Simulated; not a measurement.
# The hydrogen interstitial H_i (bond centre, by O) in ZnO (P6_3mc) at charge +1

Wanted: the geometry of H_i (bond centre, by O) at charge +1 in ZnO (P6_3mc), and the states that it brings. We take a cell of 72 host atoms with 1 H put in.

Calculated with an electronic-structure code; plane-wave PAW DFT, r2SCAN and HSE06; relaxation and single points of a defect supercell at fixed charge in a uniform background.

### Step 1. The structure

The cell holds 73 atoms: 36 Zn, 36 O and 1 H. Its edges and angles: a = 9.705 Å, b = 9.705 Å, c = 10.424 Å, α = 90.0°, β = 90.0°, γ = 120.0°. It derives from ZnO (space group P6_3mc). Nearest the centre at fractional (0.500, 0.333, 0.470): H73 at 0.00 Å, O35 at 0.99 Å, Zn30 at 0.99 Å, Zn33 at 2.47 Å, O32 at 2.47 Å, O3 at 2.49 Å, Zn62 at 2.49 Å, O27 at 2.49 Å. The cell carries charge +1.

As a file:

```xyz
73
Lattice="9.7047 0.0000 0.0000 -4.8523 8.4045 0.0000 0.0000 0.0000 10.4244" Properties=species:S:1:pos:R:3 pbc="T T T"
Zn    1.6174    0.9338    2.6083
Zn    0.0000    1.8676    0.0022
O     1.6174    0.9338    4.5862
O     0.0000    1.8676    1.9801
Zn    1.6174    0.9338    7.8205
Zn    0.0000    1.8676    5.2144
O     1.6174    0.9338    9.7984
O     0.0000    1.8676    7.1923
Zn    0.0000    3.7353    2.6083
Zn   -1.6175    4.6692    0.0022
O     0.0000    3.7353    4.5862
O    -1.6175    4.6692    1.9801
Zn    0.0000    3.7353    7.8205
Zn   -1.6175    4.6692    5.2144
O     0.0000    3.7353    9.7984
O    -1.6175    4.6692    7.1923
Zn   -1.6175    6.5369    2.6083
Zn   -3.2349    7.4707    0.0022
O    -1.6175    6.5369    4.5862
O    -3.2349    7.4707    1.9801
Zn   -1.6175    6.5369    7.8205
Zn   -3.2349    7.4707    5.2144
O    -1.6175    6.5369    9.7984
O    -3.2349    7.4707    7.1923
Zn    4.8524    0.9338    2.6083
Zn    3.2349    1.8676    0.0022
O     4.8524    0.9338    4.5862
O     3.2349    1.8676    1.9801
Zn    4.8524    0.9338    7.8205
Zn    3.2349    1.8676    5.2144
O     4.8524    0.9338    9.7984
O     3.2349    1.8676    7.1923
Zn    3.2350    3.7353    2.6083
Zn    1.6174    4.6692    0.0022
O     3.2350    3.7353    4.5862
O     1.6174    4.6692    1.9801
Zn    3.2350    3.7353    7.8205
Zn    1.6174    4.6692    5.2144
O     3.2350    3.7353    9.7984
O     1.6174    4.6692    7.1923
Zn    1.6175    6.5369    2.6083
Zn    0.0000    7.4707    0.0022
O     1.6175    6.5369    4.5862
O     0.0000    7.4707    1.9801
Zn    1.6175    6.5369    7.8205
Zn    0.0000    7.4707    5.2144
O     1.6175    6.5369    9.7984
O     0.0000    7.4707    7.1923
Zn    8.0873    0.9338    2.6083
Zn    6.4698    1.8676    0.0022
O     8.0873    0.9338    4.5862
O     6.4698    1.8676    1.9801
Zn    8.0873    0.9338    7.8205
Zn    6.4698    1.8676    5.2144
O     8.0873    0.9338    9.7984
O     6.4698    1.8676    7.1923
Zn    6.4698    3.7353    2.6083
Zn    4.8523    4.6692    0.0022
O     6.4698    3.7353    4.5862
O     4.8523    4.6692    1.9801
Zn    6.4698    3.7353    7.8205
Zn    4.8523    4.6692    5.2144
O     6.4698    3.7353    9.7984
O     4.8523    4.6692    7.1923
Zn    4.8523    6.5369    2.6083
Zn    3.2349    7.4707    0.0022
O     4.8523    6.5369    4.5862
O     3.2349    7.4707    1.9801
Zn    4.8523    6.5369    7.8205
Zn    3.2349    7.4707    5.2144
O     4.8523    6.5369    9.7984
O     3.2349    7.4707    7.1923
H     3.2349    2.8015    4.9003
```

The host's dielectric constants go in as inputs: (5.30, 5.30, 5.34) for the electrons alone, (10.11, 10.11, 10.97) with the ions, computed on the host (DFPT, PBEsol).

The cell's shortest repeat is 9.7 Å.

### Step 2. Relaxation, r2SCAN

Random displacements of about 0.05 Å break the site symmetry at the start, so that the relaxation can reach a distorted minimum if there is one. Forces are taken at one point at (¼, ¼, ¼). The cell holds 1 electron fewer than the neutral one, with a uniform background that keeps it neutral on the whole.

File qp1.relax/input.yaml:

```yaml
crystal:
  lattice:
    - [3.23489536, 0.0, 0.0]
    - [-1.61744768, 2.80150156, 0.0]
    - [0.0, 0.0, 5.21220825]
  atoms:
    - { symbol: Zn, position: [0.666667, 0.333333, 0.500418] }
    - { symbol: Zn, position: [0.333333, 0.666667, 0.000418] }
    - { symbol: O, position: [0.666667, 0.333333, 0.879892] }
    - { symbol: O, position: [0.333333, 0.666667, 0.379892] }
  supercell: [3, 3, 2]
  defects:
    - { interstitial: { symbol: H, position: [0.5, 0.333333, 0.470078] } }
total_charge: 1
basis:
  ecutwfc: 500
  xc_grid: 2
hamiltonian:
  xc: r2scan
  pseudopotentials: { kind: paw, paw: { folder: soft_1 } }
kpoints:
  mp_grid: { grid: [1, 1, 1], shift: [0.25, 0.25, 0.25] }
scf:
  occupations: { method: fixed }
  max_iter: 100
output:
  forces: true
  charged_corrections:
    epsilon: [5.3, 5.3, 5.34]
    static_epsilon: [10.11, 10.11, 10.97]
    defect_position: [0.5, 0.333333, 0.470078]
relax:
  f_tol: 0.02
  max_steps: 60
  random_displacement: { amplitude: 0.05, seed: 8942 }
checkpoint:
  write: "../qp1.relax.run"
  compress: false
  write_wavefunctions: true
  write_every: 100000
```

On the command line:

```bash
$ dft run input.yaml --threads 32 --pin off --max-ram 84787MiB --backend cuda --events-out ev --progress --plain --runs-dir out --max-vram 78GiB
```

Numbers of over 12 decimals in the logs are rounded to 6 here.

Output:

```text
[... repeated set-up lines and file paths are left out, and long positions are rounded to six places ...]
Engine: dft, aarch64-unknown-linux-gnu
Pseudopotentials: kind: paw
Pseudopotential: Zn, paw, valence charge 12, recommended cutoff 500 eV (meta_gga), soft_1/Zn.paw
Pseudopotential: O, paw, valence charge 6, recommended cutoff 500 eV (meta_gga), soft_1/O.paw
Pseudopotential: H, paw, valence charge 1, recommended cutoff 500 eV (meta_gga), soft_1/H.paw
Functional definition: r2SCAN
  parameter k0 = 0.174
  parameter k1 = 0.065
  parameter a1 = 4.9479
  exchange = r2scan_x(k0 = k0, k1 = k1, a1 = a1)
  correlation = r2scan_c
[...]
Crystal: 73 atoms, lattice volume = 850.248 Å³
Basis set: ecut = 500 eV, 21561 PW (Γ), exchange–correlation on 144×144×160 points (8 copies of the dense FFT grid, shifted against one another)
Bands: 397, of which v1, the nominal top of the filled ones, is band 324 counted from 1 (323 counted from 0)
Symmetry: 1 space group operations
k-points: 1
Non-local potential: Zn, projectors of the file, l = 0: 2, l = 1: 2, l = 2: 3, l = 3: 1
Non-local potential: O, projectors of the file, l = 0: 2, l = 1: 2, l = 2: 1
Non-local potential: H, projectors of the file, l = 0: 2, l = 1: 1
PAW form: soft (Blöchl's): semilocal exchange-correlation on the pseudo side does not see the compensation charge
PAW frozen core: Zn, regenerated for the run's functional (the file was generated under x = pbe(κ = 0.804, μ = 0.219515), c = pbe(β = 0.066725))
PAW frozen core: O, regenerated for the run's functional (the file was generated under x = pbe(κ = 0.804, μ = 0.219515), c = pbe(β = 0.066725))
PAW one-centre angular grid: Zn, 590 points (default); XC on 160 Gauss nodes
PAW one-centre angular grid: O, 302 points (default); XC on 160 Gauss nodes
PAW one-centre angular grid: H, 302 points (default); XC on 160 Gauss nodes
Initial density: superposition of atomic densities (chi_scale 0.1, normalization cell, long waves kept (reshape's long-wave potential 0.07 eV rms))
Initial wavefunctions: pseudopotential atomic-orbital guess
[...]
Functional: x = r2scan, c = r2scan; τ floored in thin density (d = 2e-4 eV/Å³)
SCF iter   1: F=—  HF=-140255.279538 eV  |Δ(HF+E_count)|=         —  Δρ=1.32e-1  dr2=7.87e1  dr2_τ=1.75e0  Hψ=1658
preconditioner: auto → Resta (q_TF=auto, 2.608 Å⁻¹)  ε∞=5.6  [insulator: Δε(μ)=3.253 eV  Ē_g=15.055 eV  n_scr=242 (ndim 8)  ℏωp=32.4 eV  f_vac=0.000  ε∞_Penn≈5.6]
SCF iter   2: F=—  HF=-140234.628570 eV  |Δ(HF+E_count)|=    2.07e1  Δρ=3.23e-2  dr2=7.74e0  dr2_τ=3.44e-1  Hψ=1011
[...]
SCF iter  10: F=-140233.748976 eV  HF=-140233.748986 eV  |Δ(HF+E_count)|=   7.24e-6  Δρ=4.19e-5  dr2=9.75e-6  dr2_τ=8.67e-7  Hψ=1487
SCF 1 converged in 10 iterations: F = -140233.748976 eV  dr2 = 9.75e-6
  greatest PAW one-centre occupation: 0.989 electrons in one spin orbital (limit 2), on the Zn atom at site 29 (counted from 0), in its partial waves of l = 2
relax step   1: F+E_penalty+E_count = -140233.74897559 eV  Δ(F+E_penalty+E_count) = +0.000e0 eV  max|allowed force component| = 2.765e1 eV/Å  Δτ_max = 0.0000 Å  (10 SCF iters, dr2 threshold 1.00e-5 eV, accepted)
[... the SCF cycles and remarks between the steps are left out from here to the last step ...]
relax step   2: F+E_penalty+E_count = -140238.11596178 eV  Δ(F+E_penalty+E_count) = -4.367e0 eV  max|allowed force component| = 1.297e1 eV/Å  Δτ_max = 0.1207 Å  (7 SCF iters, dr2 threshold 1.00e-4 eV, accepted)
relax step   3: F+E_penalty+E_count = -140240.07473014 eV  Δ(F+E_penalty+E_count) = -1.959e0 eV  max|allowed force component| = 7.664e0 eV/Å  Δτ_max = 0.2000 Å  (7 SCF iters, dr2 threshold 1.00e-4 eV, accepted)
relax step   4: F+E_penalty+E_count = -140241.37538932 eV  Δ(F+E_penalty+E_count) = -1.301e0 eV  max|allowed force component| = 1.900e0 eV/Å  Δτ_max = 0.2000 Å  (6 SCF iters, dr2 threshold 1.00e-4 eV, accepted)
relax step   5: F+E_penalty+E_count = -140241.61346980 eV  Δ(F+E_penalty+E_count) = -2.381e-1 eV  max|allowed force component| = 7.337e-1 eV/Å  Δτ_max = 0.2000 Å  (6 SCF iters, dr2 threshold 1.00e-4 eV, accepted)
relax step   6: F+E_penalty+E_count = -140241.65777347 eV  Δ(F+E_penalty+E_count) = -4.430e-2 eV  max|allowed force component| = 3.134e-1 eV/Å  Δτ_max = 0.1470 Å  (6 SCF iters, dr2 threshold 3.36e-5 eV, accepted)
relax step   7: F+E_penalty+E_count = -140241.68181273 eV  Δ(F+E_penalty+E_count) = -2.404e-2 eV  max|allowed force component| = 2.760e-1 eV/Å  Δτ_max = 0.1299 Å  (7 SCF iters, dr2 threshold 1.46e-5 eV, accepted)
relax step   8: F+E_penalty+E_count = -140241.68452888 eV  Δ(F+E_penalty+E_count) = -2.716e-3 eV  max|allowed force component| = 4.998e-1 eV/Å  Δτ_max = 0.0960 Å  (6 SCF iters, dr2 threshold 1.39e-5 eV, accepted)
relax step   9: F+E_penalty+E_count = -140241.69301629 eV  Δ(F+E_penalty+E_count) = -8.487e-3 eV  max|allowed force component| = 8.930e-2 eV/Å  Δτ_max = 0.0869 Å  (4 SCF iters, dr2 threshold 1.00e-4 eV, accepted)
relax step  10: F+E_penalty+E_count = -140241.69513509 eV  Δ(F+E_penalty+E_count) = -2.119e-3 eV  max|allowed force component| = 1.265e-1 eV/Å  Δτ_max = 0.0209 Å  (7 SCF iters, dr2 threshold 4.98e-7 eV, accepted)
relax step  11: F+E_penalty+E_count = -140241.69613135 eV  Δ(F+E_penalty+E_count) = -9.963e-4 eV  max|allowed force component| = 6.500e-2 eV/Å  Δτ_max = 0.0869 Å  (7 SCF iters, dr2 threshold 1.00e-6 eV, accepted)
relax step  12: F+E_penalty+E_count = -140241.69640933 eV  Δ(F+E_penalty+E_count) = -2.780e-4 eV  max|allowed force component| = 1.683e-2 eV/Å  Δτ_max = 0.0195 Å  (6 SCF iters, dr2 threshold 1.12e-6 eV, accepted)
[...]
iter 1 solved again at ethr=7.07e-11 eV; its pass at ethr=3.10e-3 eV (dr2=4.58e-7 eV) is discarded
[...]
SCF iter   3: F=-140241.696410 eV  HF=-140241.696410 eV  |Δ(HF+E_count)|=   1.34e-9  Δρ=2.23e-6  dr2=8.02e-8  dr2_τ=1.19e-9  Hψ=1258
SCF 13 converged in 3 iterations: F = -140241.696410 eV  dr2 = 8.02e-8
relax step  13: F+E_penalty+E_count = -140241.69640960 eV  Δ(F+E_penalty+E_count) = -2.747e-7 eV  max|allowed force component| = 1.676e-2 eV/Å  Δτ_max = 0.0000 Å  (3 SCF iters, accepted)
[...]
NSCF: frozen V_eff on 1 k-points
the band table was solved once a step of the walk had ended and its energy, with any forces and stress, was formed, with the checks that follow a solve (1947 applications of the Hamiltonian). They found nothing against the state; [...]
[...]
iter 1 solved again at ethr=1.25e-11 eV; its pass at ethr=3.10e-3 eV (dr2=8.11e-8 eV) is discarded
SCF iter   1: F=—  HF=-140241.696410 eV  |Δ(HF+E_count)|=         —  Δρ=2.22e-6  dr2=8.01e-8  dr2_τ=1.19e-9  Hψ=1427
[...]
SCF iter   2: F=-140241.696410 eV  HF=-140241.696410 eV  |Δ(HF+E_count)|=   3.46e-9  Δρ=1.56e-6  dr2=4.30e-8  dr2_τ=5.80e-10  Hψ=1002
SCF 14 converged in 2 iterations: F = -140241.696410 eV  dr2 = 4.30e-8
[...]
NSCF: frozen V_eff on 1 k-points
the band table was solved once a step of the walk had ended and its energy, with any forces and stress, was formed, with the checks that follow a solve (1514 applications of the Hamiltonian). They found nothing against the state; [...]
SCF converged after 2 iterations
Free energy (F): -140241.696410 eV
Harris-Foulkes:  -140241.696410 eV  (|F-HF|=5.97e-9)
Internal energy: -140241.696410 eV  (E = F + TS)
E sigma→0 (E₀):  -140241.696410 eV
Fermi energy:    6.753987 eV
--- Per-component energies (eV) ---
  E_band       = 852.581838
  E_kinetic    = 11346.856453
  E_local      = -80242.749579  (includes V_loc(G=0)·N_el)
  E_nonlocal   = 31806.322310
  E_hartree    = 30282.849520
  E_xc         = -5046.857777
  E_vxc        = -5488.778875  (∫ρ·V_xc dr)
  E_paw        = -75001.517338  (= ΣΔE_a)
  E_vpaw       = -17458.168952  (= ΣTr[D̂ρ^β])
  E_aug_tail   = 0.011643  (compensation charges beyond the density's cutoff)
  E_vtau       = 323.389938  (kinetic-family band-sum trace: ∫τ·v_τ [+ j·A + Jᵃ·Aᵃ] dr)
  E_ewald      = -53378.887554
  E_core_change = -7.724088  (= ΣΔE_core)
  E_smearing   = -0.000000  (= −TS)
  E_closure    = 0.000000  (closes the sum)
  E_deformation_potential = 14.165287  (in the stress; not in F)
  Σ components = -140241.696410   (vs F -140241.696410, Δ=0.00e0)
--- Forces (eV/Å), atoms counted from 1 ---
  atom   1  Zn    -0.00456276     0.00396046     0.00848096
  atom   2  Zn     0.00058958     0.00198194    -0.00566709
  atom   3  O     -0.00141738    -0.00431983    -0.00544935
  [... 3 atoms left out ...]
  [... 67 more lines of this table ...]
  max |Σ_I F_I| component: 1.22e-3 eV/Å
--- Charged-cell corrections in eV (Makov–Payne, q = +1.000 e, ε = [10.110, 10.110, 10.970]) ---
  F (periodic)     = -140241.696410  (uncorrected; the corrections below are reported, never added to it)
  E_corr1          = +0.208502  (monopole, q²α_M/2ε̄L, of the cell on which ε is isotropic)
  F Makov-Payne    = -140241.487907  (F + E_corr1; no measured alignment; for a localised charge, not one spread in a band: unchecked)
  no potential alignment in this run, which stands beside a crystal: run the host's input off dft write-host-input, and read the two finished runs by dft place-levels (neither reads a slab, a wire or a sheet, whose cell leaves a vacuum)
--- Band table (eV) ---
  k-point 0: bands = ["-14.0748", "-12.1387", "-12.0138", "-11.9681", "-11.9040", "-11.8441", "-11.7951", "-11.7628", "-11.7279", [... rest cut ...]
--- Relaxed structure (13 steps of the walk, 13 accepted, 0 SCFs on fresh bases) ---
  F+E_penalty+E_count = -140241.69640960 eV   max|allowed force component| = 1.676e-2 eV/Å
  atoms:
    - { symbol: Zn, position: [0.225065, 0.113779, 0.249213] }
    - { symbol: Zn, position: [0.110099, 0.224137, 0.002747] }
    - { symbol: O, position: [0.221306, 0.108894, 0.441271] }
    [... 3 atoms left out ...]
  [... 67 more lines of this table ...]
```

Elapsed: 14 s, on 1 × NVIDIA GB200 with 32 threads of Arm Neoverse V2, shared host; peak memory 1.7 GiB; 42 s of CPU time.

Step by step:

```
step  energy less that of the first step (eV)  largest force component (eV/Å)
   1                                   0.0000                         27.6547
   2                                  -4.3670                         12.9743
   3                                  -6.3258                          7.6641
   4                                  -7.6264                          1.9002
   5                                  -7.8645                          0.7337
   6                                  -7.9088                          0.3134
   7                                  -7.9328                          0.2760
   8                                  -7.9356                          0.4998
   9                                  -7.9440                          0.0893
  10                                  -7.9462                          0.1265
  11                                  -7.9472                          0.0650
  12                                  -7.9474                          0.0168
  13                                  -7.9474                          0.0168
```

The atoms that moved most (Å, from the sites as typed, ahead of the random displacement, the mean shift of all atoms taken out):

```
atom      dx      dy      dz  length
Zn30   0.007  -0.645   0.320   0.720
 H73  -0.067   0.149  -0.419   0.449
Zn33   0.005   0.101  -0.246   0.266
 O35  -0.014   0.179  -0.137   0.226
 O32   0.003  -0.044   0.121   0.129
Zn29   0.070  -0.024   0.093   0.119
 Zn5  -0.060  -0.025   0.094   0.114
Zn38  -0.086   0.041   0.028   0.099
```

The largest force component ends at 0.0168 eV/Å, within the tolerance of 0.02 eV/Å. The energy fell by 7.95 eV, counted from the randomly displaced start.

Neighbours of H73 at the end:

```
atom  distance (Å)
 O35         0.966
Zn30         2.024
Zn33         2.298
Zn38         2.521
  O3         2.561
Zn62         2.583
 O27         2.654
 O28         2.680
```

### Step 3. Single point on the relaxed structure

Defect states can disperse in a cell of this size, so the energy is taken again at a 2×2×2 shifted mesh, on the relaxed structure. This run also reports how far each state near the gap is spread.

The sampling is now a 2×2×2 shifted mesh.

File qp1.semi/input.yaml:

```yaml
crystal:
  checkpoint: "../qp1.relax.run"
  host: checkpoint
total_charge: 1
basis:
  ecutwfc: 500
  xc_grid: 2
hamiltonian:
  xc: r2scan
  pseudopotentials: { kind: paw, paw: { folder: soft_1 } }
kpoints:
  mp_grid: { grid: [2, 2, 2], shift: [0.5, 0.5, 0.5] }
scf:
  occupations: { method: fixed }
  max_iter: 100
output:
  forces: true
  charged_corrections:
    epsilon: [5.3, 5.3, 5.34]
    static_epsilon: [10.11, 10.11, 10.97]
    defect_position: [0.5, 0.333333, 0.470078]
  eigenvalues: true
  eigenstates: { localisation: true }
checkpoint:
  read: "../qp1.relax.run"
  write: "../qp1.semi.run"
  compress: false
  write_wavefunctions: false
  write_every: 100000
```

Output:

```text
[...]
crystal.checkpoint: the structure is that of <dir>, a `relax` run, at its step 13: its result, under r2scan at a charge of 1 e; 73 atoms read, 0 with a starting moment; crystal.structure_sha256 for this input is
[...]
device memory: the entry about to start is reckoned to put 15.0 GiB on a device that reports 173.4 GiB free (of which the cap on the GPU budget leaves the run 78.0 GiB)
GPU FFT provider: cuFFT
GPU libraries: cuBLAS 13.8.1, cuFFT 12.4.0, cuSOLVER 12.3.2
GPU matrix products: emulated (plane waves: as basis.precision tells), large ones in fixed point in workspaces of 1.00 GiB
Crystal: 73 atoms, lattice volume = 850.248 Å³
Basis set: ecut = 500 eV, 21561 PW (Γ), exchange–correlation on 144×144×160 points (8 copies of the dense FFT grid, shifted against one another)
Bands: 397, of which v1, the nominal top of the filled ones, is band 324 counted from 1 (323 counted from 0)
Symmetry: 1 space group operations
[...]
k-points: 4 of 8 (time reversal used)
[...]
GPU buffer pool allocated for 414720 grid points (all kernels)
GPU transforms: local potential and band sums: pruned to the plane-wave sphere, on 72×72×80
[...]
SCF iter   8: F=-140241.158064 eV  HF=-140241.158064 eV  |Δ(HF+E_count)|=   1.32e-8  Δρ=8.66e-7  dr2=6.04e-9  dr2_τ=1.73e-10  Hψ=5043
SCF 1 converged in 8 iterations: F = -140241.158064 eV  dr2 = 6.04e-9
[...]
SCF converged after 8 iterations
Free energy (F): -140241.158064 eV
[...]
Internal energy: -140241.158064 eV  (E = F + TS)
E sigma→0 (E₀):  -140241.158064 eV
Fermi energy:    6.886137 eV
[...]
--- Forces (eV/Å), atoms counted from 1 ---
  atom   1  Zn    -0.01446589     0.00729800     0.01545516
  atom   2  Zn     0.00961007    -0.00403009     0.00062074
  atom   3  O      0.01010812     0.00249118    -0.00453041
  [... 3 atoms left out ...]
  [... 67 more lines of this table ...]
  max |Σ_I F_I| component: 1.27e-3 eV/Å
[...]
F Makov-Payne    = n/a  (the rows are of the electrons' constant alone; dft place-levels tells what screens the charge)
[...]
--- Band table (eV) ---
[...]
```

Wall time 3.9 s (1 × NVIDIA GB200 with 32 threads); peak memory 1.6 GiB.

Under r2SCAN at a 2×2×2 shifted mesh the largest force component on this structure is 0.06 eV/Å.

States next to the filling edge at the first k-point, on the run's own zero (eigenstates.tsv). The participation number counts the atoms that a state is spread over, of 73; bands count from 0.

```
spin  band  energy (eV)  occupation  participation  largest share on  share
both   318        6.473        2.00           52.0               O12   0.04
both   319        6.537        2.00           48.3               O43   0.03
both   320        6.546        2.00           52.0               O15   0.04
both   321        6.554        2.00           54.9               O31   0.04
both   322        6.680        2.00           57.9               O51   0.03
both   323        6.763        2.00           54.0               O23   0.03
both   324        9.513        0.00           70.4              Zn30   0.03
both   325       10.317        0.00           53.1              Zn30   0.05
both   326       10.449        0.00           59.7              Zn45   0.03
both   327       10.671        0.00           69.3               O28   0.02
both   328       11.274        0.00           55.9              Zn30   0.03
```

Under r2SCAN at the first k-point of a 2×2×2 shifted mesh, the highest filled state is spread over 54 of 73 atoms, and the lowest empty one, 2.75 eV above it, is spread over 70 of 73 atoms.

[end of part 1 of 2]

[Logs are printed without paths, hosts, clocks, repeated set-up lines and the standing remarks that a program may print on its own settings, such as how far it seeks lower states.]

[Hosts, paths, dates, database ids (printed as entryN), source tags and the programs' standing remarks are cut or masked in the printed files.]

[A defect's name tells the site on which it was built; relaxed atoms can leave that site.]

[For some hosts the program warned that the k-mesh of the response run may be too coarse for force constants and the static dielectric constant; such warnings are not shown here.]
